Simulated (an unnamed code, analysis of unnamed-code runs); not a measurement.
# N-H pair in ZnSe: local vibrational mode, r2SCAN

Aim: the local vibrational mode of the N-H pair in ZnSe, to be set beside the measurement. Set-up: r2SCAN, 64-site cell, r2SCAN lattice, 500 eV, k: the single point 1/4 1/4 1/4. The model is a cell of 64 host atoms with N put on another atom's site and H put in between. The frequencies come from force constants among the defect atom and its neighbours, with the masses of the isotopes named. A meta-GGA costs about twice a GGA and mends lattice constants and part of the gap.

What was measured. N-H stretch, 1H: 3194 cm⁻¹ at 9 K, by FTIR absorption and Raman spectroscopy (quoted in “Hydrogen in Compound Semiconductors”, 1993, E.E. Haller, quoting earlier work). N-H wag, 1H: 783 cm⁻¹ at 9 K, by FTIR absorption and Raman spectroscopy (quoted in “Hydrogen in Compound Semiconductors”, 1993, E.E. Haller, quoting earlier work). The runs below try to reproduce this.

Program: the unnamed code. Level of theory: plane-wave PAW DFT, r2SCAN; relaxation of all atoms of a defect supercell. Results are calculated unless marked as measured.

## (1) The starting structure

The cell holds 65 atoms: 32 Zn, 31 Se, 1 N and 1 H. Its edges and angles: a = 11.332 Å, b = 11.332 Å, c = 11.332 Å, α = 90.0°, β = 90.0°, γ = 90.0°. It derives from ZnSe (space group F-43m). Nearest the centre at fractional (0.355, 0.355, 0.605): H65 at 0.39 Å, N16 at 0.64 Å, Zn12 at 2.51 Å, Zn57 at 2.61 Å, Zn42 at 2.61 Å, Zn27 at 2.61 Å, Se6 at 3.69 Å, Se7 at 3.69 Å.

The host's primitive cell comes from a first run (plane-wave PAW DFT, r2SCAN; relaxation of the host's cell and atoms): vectors of 4.006, 4.006 and 4.006 Å. That is 22.74 Å³ an atom, 0.1 % under the diffraction cell's volume. The supercell is built on it.

## (2) Relaxation, charge 0

Every later number rests on the structure around the defect, so the atoms are relaxed at the host's lattice first.

relax/input.yaml

```yaml
relax:
  f_tol: 0.01
  max_steps: 80
  random_displacement: { amplitude: 0.02, seed: 561 }
crystal:
  lattice:
    - [11.33171349, 0.0, 0.0]
    - [0.0, 0.0, -11.33171349]
    - [0.0, 11.33171349, 0.0]
  atoms:
    - { symbol: Zn, position: [0.0, 0.0, 0.0] }
    - { symbol: Zn, position: [0.0, 0.25, 0.25] }
    - { symbol: Zn, position: [0.25, 0.0, 0.25] }
    - { symbol: Zn, position: [0.25, 0.25, 0.0] }
    - { symbol: Se, position: [0.125, 0.125, 0.125] }
    - { symbol: Se, position: [0.125, 0.375, 0.375] }
    - { symbol: Se, position: [0.375, 0.125, 0.375] }
    - { symbol: Se, position: [0.375, 0.375, 0.125] }
    - { symbol: Zn, position: [0.0, 0.0, 0.5] }
    - { symbol: Zn, position: [0.0, 0.25, 0.75] }
    - { symbol: Zn, position: [0.25, 0.0, 0.75] }
    - { symbol: Zn, position: [0.227073194, 0.227073194, 0.477073194] }
    - { symbol: Se, position: [0.125, 0.125, 0.625] }
    - { symbol: Se, position: [0.125, 0.375, 0.875] }
    - { symbol: Se, position: [0.375, 0.125, 0.875] }
    - { symbol: "N", position: [0.387734173, 0.387734173, 0.637734173] }
    - { symbol: Zn, position: [0.0, 0.5, 0.0] }
    - { symbol: Zn, position: [0.0, 0.75, 0.25] }
    - { symbol: Zn, position: [0.25, 0.5, 0.25] }
    - { symbol: Zn, position: [0.25, 0.75, 0.0] }
    - { symbol: Se, position: [0.125, 0.625, 0.125] }
    - { symbol: Se, position: [0.125, 0.875, 0.375] }
    - { symbol: Se, position: [0.375, 0.625, 0.375] }
    - { symbol: Se, position: [0.375, 0.875, 0.125] }
    - { symbol: Zn, position: [0.0, 0.5, 0.5] }
    - { symbol: Zn, position: [0.0, 0.75, 0.75] }
    - { symbol: Zn, position: [0.25, 0.5, 0.75] }
    - { symbol: Zn, position: [0.25, 0.75, 0.5] }
    - { symbol: Se, position: [0.125, 0.625, 0.625] }
    - { symbol: Se, position: [0.125, 0.875, 0.875] }
    - { symbol: Se, position: [0.375, 0.625, 0.875] }
    - { symbol: Se, position: [0.375, 0.875, 0.625] }
    - { symbol: Zn, position: [0.5, 0.0, 0.0] }
    - { symbol: Zn, position: [0.5, 0.25, 0.25] }
    - { symbol: Zn, position: [0.75, 0.0, 0.25] }
    - { symbol: Zn, position: [0.75, 0.25, 0.0] }
    - { symbol: Se, position: [0.625, 0.125, 0.125] }
    - { symbol: Se, position: [0.625, 0.375, 0.375] }
    - { symbol: Se, position: [0.875, 0.125, 0.375] }
    - { symbol: Se, position: [0.875, 0.375, 0.125] }
    - { symbol: Zn, position: [0.5, 0.0, 0.5] }
    - { symbol: Zn, position: [0.5, 0.25, 0.75] }
    - { symbol: Zn, position: [0.75, 0.0, 0.75] }
    - { symbol: Zn, position: [0.75, 0.25, 0.5] }
    - { symbol: Se, position: [0.625, 0.125, 0.625] }
    - { symbol: Se, position: [0.625, 0.375, 0.875] }
    - { symbol: Se, position: [0.875, 0.125, 0.875] }
    - { symbol: Se, position: [0.875, 0.375, 0.625] }
    - { symbol: Zn, position: [0.5, 0.5, 0.0] }
    - { symbol: Zn, position: [0.5, 0.75, 0.25] }
    - { symbol: Zn, position: [0.75, 0.5, 0.25] }
    - { symbol: Zn, position: [0.75, 0.75, 0.0] }
    - { symbol: Se, position: [0.625, 0.625, 0.125] }
    - { symbol: Se, position: [0.625, 0.875, 0.375] }
    - { symbol: Se, position: [0.875, 0.625, 0.375] }
    - { symbol: Se, position: [0.875, 0.875, 0.125] }
    - { symbol: Zn, position: [0.5, 0.5, 0.5] }
    - { symbol: Zn, position: [0.5, 0.75, 0.75] }
    - { symbol: Zn, position: [0.75, 0.5, 0.75] }
    - { symbol: Zn, position: [0.75, 0.75, 0.5] }
    - { symbol: Se, position: [0.625, 0.625, 0.625] }
    - { symbol: Se, position: [0.625, 0.875, 0.875] }
    - { symbol: Se, position: [0.875, 0.625, 0.875] }
    - { symbol: Se, position: [0.875, 0.875, 0.625] }
    - { symbol: H, position: [0.335271, 0.335271, 0.585271] }
basis:
  ecutwfc: 500
  xc_grid: 2
hamiltonian:
  xc: r2scan
kpoints:
  mp_grid: { grid: [1, 1, 1], shift: [0.25, 0.25, 0.25] }
scf:
  occupations: { method: fermi_dirac, width: 0.01 }
  max_iter: 120
output:
  forces: true
checkpoint:
  write: "../relax.run"
  compress: false
  write_wavefunctions: true
  write_every: 100000
```

The run is started by

```console
> dft run input.yaml --threads 32 --pin off --max-ram 84787MiB --backend cuda --events-out ev --progress --plain --runs-dir out --max-vram 78GiB
```

The log of the run:

```text
Engine: dft, aarch64-unknown-linux-gnu
[...]
Pseudopotential: Zn, paw, valence charge 12, recommended cutoff 500 eV (meta_gga), Zn.paw
Pseudopotential: Se, paw, valence charge 16, recommended cutoff 500 eV (meta_gga), Se.paw
Pseudopotential: N, paw, valence charge 5, recommended cutoff 500 eV (meta_gga), N.paw
Pseudopotential: H, paw, valence charge 1, recommended cutoff 500 eV (meta_gga), H.paw
Functional definition: r2SCAN
[...]
Crystal: 65 atoms, lattice volume = 1455.080 Å³
Basis set: ecut = 500 eV, 37073 PW (Γ), exchange–correlation on 180×180×180 points (8 copies of the dense FFT grid, shifted against one another)
Bands: 532, of which v1, the nominal top of the filled ones, is band 443 counted from 1 (442 counted from 0)
[...]
k-points: 1
[...]
Functional: x = r2scan, c = r2scan; τ floored in thin density (d = 2e-4 eV/Å³)
[...]
relax step   8: F+E_penalty+E_count = -276696.86261903 eV  Δ(F+E_penalty+E_count) = -1.770e-8 eV  max|allowed force component| = 2.746e-3 eV/Å  Δτ_max = 0.0000 Å  (2 SCF iters, accepted)
[...]
SCF iter   1: F=—  HF=-276696.862619 eV  |Δ(HF+E_count)|=         —  Δρ=1.46e-6  dr2=5.71e-8  dr2_τ=5.55e-10  Hψ=1764
SCF iter   2: F=-276696.862619 eV  HF=-276696.862619 eV  |Δ(HF+E_count)|=   1.13e-8  Δρ=1.02e-6  dr2=2.81e-8  dr2_τ=2.45e-10  Hψ=1257
SCF 9 converged in 2 iterations: F = -276696.862619 eV  dr2 = 2.81e-8
[...]
SCF converged after 2 iterations
Free energy (F): -276696.862619 eV
[...]
Fermi energy:    7.588562 eV
--- Per-component energies (eV) ---
[...]
--- Forces (eV/Å), atoms counted from 1 ---
[...]
--- Band table (eV) ---
[...]
--- Relaxed structure (8 steps of the walk, 8 accepted, 0 SCFs on fresh bases) ---
[...]
```

Wall time 12 s (1 × NVIDIA GB200 with 32 threads of Arm Neoverse V2, shared host); peak memory 2.4 GiB; 34 s of CPU time.

The steps of the relaxation:

| step | energy less that of the first step (eV) | largest force component (eV/Å) |
| --- | --- | --- |
| 1 | 0.0000 | 1.6945 |
| 2 | -1.2700 | 1.1307 |
| 3 | -1.7951 | 0.3116 |
| 4 | -1.8233 | 0.5302 |
| 5 | -1.8604 | 0.2239 |
| 6 | -1.8630 | 0.0564 |
| 7 | -1.8634 | 0.0027 |
| 8 | -1.8634 | 0.0027 |

The atoms that moved most (Å, from the sites as typed, ahead of the random displacement):

| atom | dx | dy | dz | length |
| --- | --- | --- | --- | --- |
| Zn27 | 0.319 | -0.158 | 0.159 | 0.390 |
| Zn57 | -0.158 | 0.319 | 0.159 | 0.389 |
| Zn42 | -0.157 | -0.157 | -0.319 | 0.389 |
| Zn12 | -0.124 | -0.124 | 0.124 | 0.214 |
| Se23 | 0.030 | 0.080 | 0.071 | 0.111 |
| Se29 | 0.080 | 0.030 | 0.071 | 0.111 |
| Se14 | 0.080 | -0.071 | -0.030 | 0.111 |
| Se45 | -0.070 | 0.030 | -0.080 | 0.111 |

The atoms nearest to the centre after the run:

| atom | distance (Å) |
| --- | --- |
| H65 | 0.302 |
| N16 | 0.723 |
| Zn57 | 2.271 |
| Zn27 | 2.272 |
| Zn42 | 2.273 |
| Zn12 | 2.728 |
| Se7 | 3.749 |
| Se6 | 3.751 |
| Se13 | 3.751 |

Neighbours of the added atoms: H65: N16 1.03, Zn12 2.43, Zn42 2.45 Å.

Numbers from this step:

- free energy: -276696.8626 eV

The relaxation ends 29 meV an atom lower than the displaced start, with a largest force component of 0.0027 eV/Å.

## (3) Local vibrational modes

A local mode lives on the defect and the atoms next to it, so only the sites listed in the input are displaced, which costs far fewer SCF runs than the whole cell would.

This step: plane-wave PAW DFT, r2SCAN; finite-displacement force constants among the atoms nearest to a defect, the others at rest.

modes/input.yaml

```yaml
crystal:
  lattice:
    - [11.33171349, 0.0, 0.0]
    - [0.0, 0.0, -11.33171349]
    - [0.0, 11.33171349, 0.0]
  atoms:
    - { symbol: Zn, position: [-0.0002277, -0.000114148, -0.000975985] }
    - { symbol: Zn, position: [-0.004468325, 0.249917365, 0.245696392] }
    - { symbol: Zn, position: [0.249790647, -0.004344261, 0.245698701] }
    - { symbol: Zn, position: [0.249556775, 0.249711682, -0.002963112] }
    - { symbol: Se, position: [0.124807651, 0.124938673, 0.123956951] }
    - { symbol: Se, position: [0.121518852, 0.377096814, 0.371693159] }
    - { symbol: Se, position: [0.376966368, 0.121672597, 0.371693323] }
    - { symbol: Se, position: [0.374853571, 0.374974078, 0.123300351] }
    - { symbol: Zn, position: [-0.004457829, -0.004345462, 0.49995294] }
    - { symbol: Zn, position: [-0.000338455, 0.255142919, 0.751932591] }
    - { symbol: Zn, position: [0.255005621, -0.000131941, 0.751902378] }
    - { symbol: Zn, position: [0.216039861, 0.216156728, 0.466197827] }
    - { symbol: Se, position: [0.121514107, 0.121681032, 0.627130174] }
    - { symbol: Se, position: [0.131953053, 0.377673399, 0.868788391] }
    - { symbol: Se, position: [0.37753539, 0.132098703, 0.868838741] }
    - { symbol: "N", position: [0.391946405, 0.391962407, 0.642076508] }
    - { symbol: Zn, position: [0.004207294, 0.498767338, -0.002808562] }
    - { symbol: Zn, position: [-0.000222971, 0.748986889, 0.249942356] }
    - { symbol: Zn, position: [0.255014678, 0.501886109, 0.249841255] }
    - { symbol: Zn, position: [0.250174161, 0.748075499, -0.001908375] }
    - { symbol: Se, position: [0.125928588, 0.623987341, 0.125402206] }
    - { symbol: Se, position: [0.12482928, 0.873897678, 0.374992502] }
    - { symbol: Se, position: [0.377542161, 0.618740935, 0.382132439] }
    - { symbol: Se, position: [0.37647932, 0.872799055, 0.122854329] }
    - { symbol: Zn, position: [-0.000347655, 0.501887068, 0.505181255] }
    - { symbol: Zn, position: [0.00422273, 0.747163535, 0.748815194] }
    - { symbol: Zn, position: [0.278006808, 0.485999075, 0.736071137] }
    - { symbol: Zn, position: [0.249584712, 0.746946393, 0.499758613] }
    - { symbol: Se, position: [0.131947417, 0.618740446, 0.627712441] }
    - { symbol: Se, position: [0.125942668, 0.875393648, 0.874002572] }
    - { symbol: Se, position: [0.376397465, 0.623654511, 0.873674603] }
    - { symbol: Se, position: [0.374830264, 0.873311687, 0.62499835] }
    - { symbol: Zn, position: [0.498628371, 0.004328123, -0.002789881] }
    - { symbol: Zn, position: [0.501751726, 0.255134109, 0.249859136] }
    - { symbol: Zn, position: [0.748846493, -0.000121192, 0.249933898] }
    - { symbol: Zn, position: [0.747964977, 0.250305951, -0.001865405] }
    - { symbol: Se, position: [0.623847506, 0.126057887, 0.125411126] }
    - { symbol: Se, position: [0.618649613, 0.377655958, 0.382113916] }
    - { symbol: Se, position: [0.873793944, 0.12492762, 0.374966692] }
    - { symbol: Se, position: [0.872696713, 0.376617903, 0.12285933] }
    - { symbol: Zn, position: [0.501742915, -0.00013077, 0.505179291] }
    - { symbol: Zn, position: [0.48600662, 0.278129866, 0.736177787] }
    - { symbol: Zn, position: [0.747038965, 0.004322919, 0.748790512] }
    - { symbol: Zn, position: [0.7468901, 0.249691758, 0.499722702] }
    - { symbol: Se, position: [0.618671933, 0.132099505, 0.627703855] }
    - { symbol: Se, position: [0.623573155, 0.376564674, 0.873744234] }
    - { symbol: Se, position: [0.875236225, 0.126048288, 0.874023889] }
    - { symbol: Se, position: [0.873116429, 0.374981573, 0.625024719] }
    - { symbol: Zn, position: [0.502055167, 0.502215152, 0.00060082] }
    - { symbol: Zn, position: [0.49863689, 0.747162731, 0.254394735] }
    - { symbol: Zn, position: [0.747027496, 0.49876608, 0.25435631] }
    - { symbol: Zn, position: [0.750352651, 0.750473071, 0.000515479] }
    - { symbol: Se, position: [0.625538873, 0.625697838, 0.127150232] }
    - { symbol: Se, position: [0.623832815, 0.875387181, 0.376116279] }
    - { symbol: Se, position: [0.875228502, 0.623990543, 0.376086154] }
    - { symbol: Se, position: [0.87512182, 0.875253024, 0.125292836] }
    - { symbol: Zn, position: [0.485972173, 0.486007418, 0.528165642] }
    - { symbol: Zn, position: [0.502052319, 0.750617771, 0.752229005] }
    - { symbol: Zn, position: [0.75041887, 0.502217418, 0.752232229] }
    - { symbol: Zn, position: [0.74793604, 0.748079956, 0.500348474] }
    - { symbol: Se, position: [0.623521214, 0.623671861, 0.626579989] }
    - { symbol: Se, position: [0.625550464, 0.877118133, 0.875725518] }
    - { symbol: Se, position: [0.876986323, 0.625691918, 0.875712707] }
    - { symbol: Se, position: [0.872694112, 0.872809689, 0.626647189] }
    - { symbol: H, position: [0.339736539, 0.339680143, 0.589863102] }
basis:
  ecutwfc: 500
  xc_grid: 2
hamiltonian:
  xc: r2scan
kpoints:
  mp_grid: { grid: [1, 1, 1], shift: [0.25, 0.25, 0.25] }
scf:
  occupations: { method: fermi_dirac, width: 0.01 }
  max_iter: 120
output: {}
checkpoint:
  read: "../relax.run"
phonons:
  supercell: [1, 1, 1]
  displaced_sites: [11, 15, 26, 41, 64]
```

The log of the run:

```text
Warning: basis.xc_grid 2: finite-displacement phonons take 5 at the least, and a number is run as typed, so the frequencies can be off [figures from the program's tests cut]
[...]
Crystal: 65 atoms, lattice volume = 1455.080 Å³
Basis set: ecut = 500 eV, 37073 PW (Γ), exchange–correlation on 180×180×180 points (8 copies of the dense FFT grid, shifted against one another)
Bands: 532, of which v1, the nominal top of the filled ones, is band 443 counted from 1 (442 counted from 0)
[...]
k-points: 1
[...]
SCF 10 converged in 5 iterations: F = -276696.862598 eV  dr2 = 3.58e-12
[...]
SCF 25 converged in 10 iterations: F = -276696.862541 eV  dr2 = 1.01e-12
[...]
SCF 32 converged in 5 iterations: F = -276696.862594 eV  dr2 = 3.21e-12
SCF converged after 2 iterations
[...]
force constants formed among 5 of 65 sites (Zn 11, N 15, Zn 26, Zn 41, H 64); the other 60 at rest. The modes move the named sites alone.
  the frequencies, the zero-point energy and the sums are of the block with the acoustic sum rule laid on its rows. Row sums over every site: 1.3e-2 eV/Å² at the most
  transpose residual: 1.8e-4 eV/Å²
  largest component of a force at the reference: 2.0e-3 eV/Å on a named site, 2.7e-3 eV/Å on a site at rest
  frequencies among the named sites at Γ of the cell (cm⁻¹): 90.77 109.65 127.34 128.06 138.36 139.76 177.57 197.79 197.92 378.73 501.01 515.12 811.60 812.68 3357.30
  unstable modes among the named sites: 0
  frequencies as built, with no sum rule (cm⁻¹): 90.94 109.50 127.14 127.94 138.29 139.69 177.52 197.88 198.00 378.68 500.92 515.10 811.65 812.76 3357.32
  zero-point energy: 0.476327 eV/cell   skipped modes (ω ≤ 0): 0
  not written: the harmonic force-constant file, the file of eigenvectors (these modes' are written with the force constants), the density of states and the dispersion, which are of every site
[...]
[key lines of the parts left out:]
Free energy (F): -276696.862619 eV
Fermi energy:    7.588563 eV
```

The job ended after 21 s (1 × NVIDIA GB200 with 32 threads; peak memory 3.1 GiB).

Read from the output:

* free energy: -276696.8626 eV

The modes with the largest weight on the probed atoms (the light atom of a pair), for the masses of each isotope. Modes of the displaced atoms (local only where they lie over the host's phonons):

| isotopes | mode (cm⁻¹) | share of the defect atoms |
| --- | --- | --- |
| H | 3358 | 0.936 |
| H | 812.7 | 0.895 |
| H | 811.7 | 0.897 |
| D | 2451 | 0.877 |
| D | 624.9 | 0.534 |
| D | 622.6 | 0.555 |

## (4) Outcome

```yaml
distance_from_the_defect_atom_to_its_nearest_neighbour: 1.025 Å
n_h_stretch_1h: 3358 cm⁻¹
n_h_wag_1h: 812 cm⁻¹
time_of_the_whole_chain: 35 s on 32 threads and a graphics card
```

What this shows: N-H stretch, 1H: computed 3358 cm⁻¹, measured 3194 cm⁻¹; 164 cm⁻¹ (5 %) above the measurement. N-H wag, 1H: computed 812 cm⁻¹, measured 783 cm⁻¹; 29 cm⁻¹ (4 %) above the measurement. The computed value is harmonic, while the measured line is the anharmonic fundamental, which for X–H stretches usually lies a few per cent lower. Only the named neighbours move, so modes near the host's band are approximate.

[Logs are printed without paths, hosts, clocks, repeated set-up lines and the standing remarks that a program may print on its own settings, such as how far it seeks lower states.]

[Hosts, paths, dates, database ids (printed as entryN), source tags and the programs' standing remarks are cut or masked in the printed files.]

[For some hosts the program warned that the k-mesh of the response run may be too coarse for force constants and the static dielectric constant; such warnings are not shown here.]
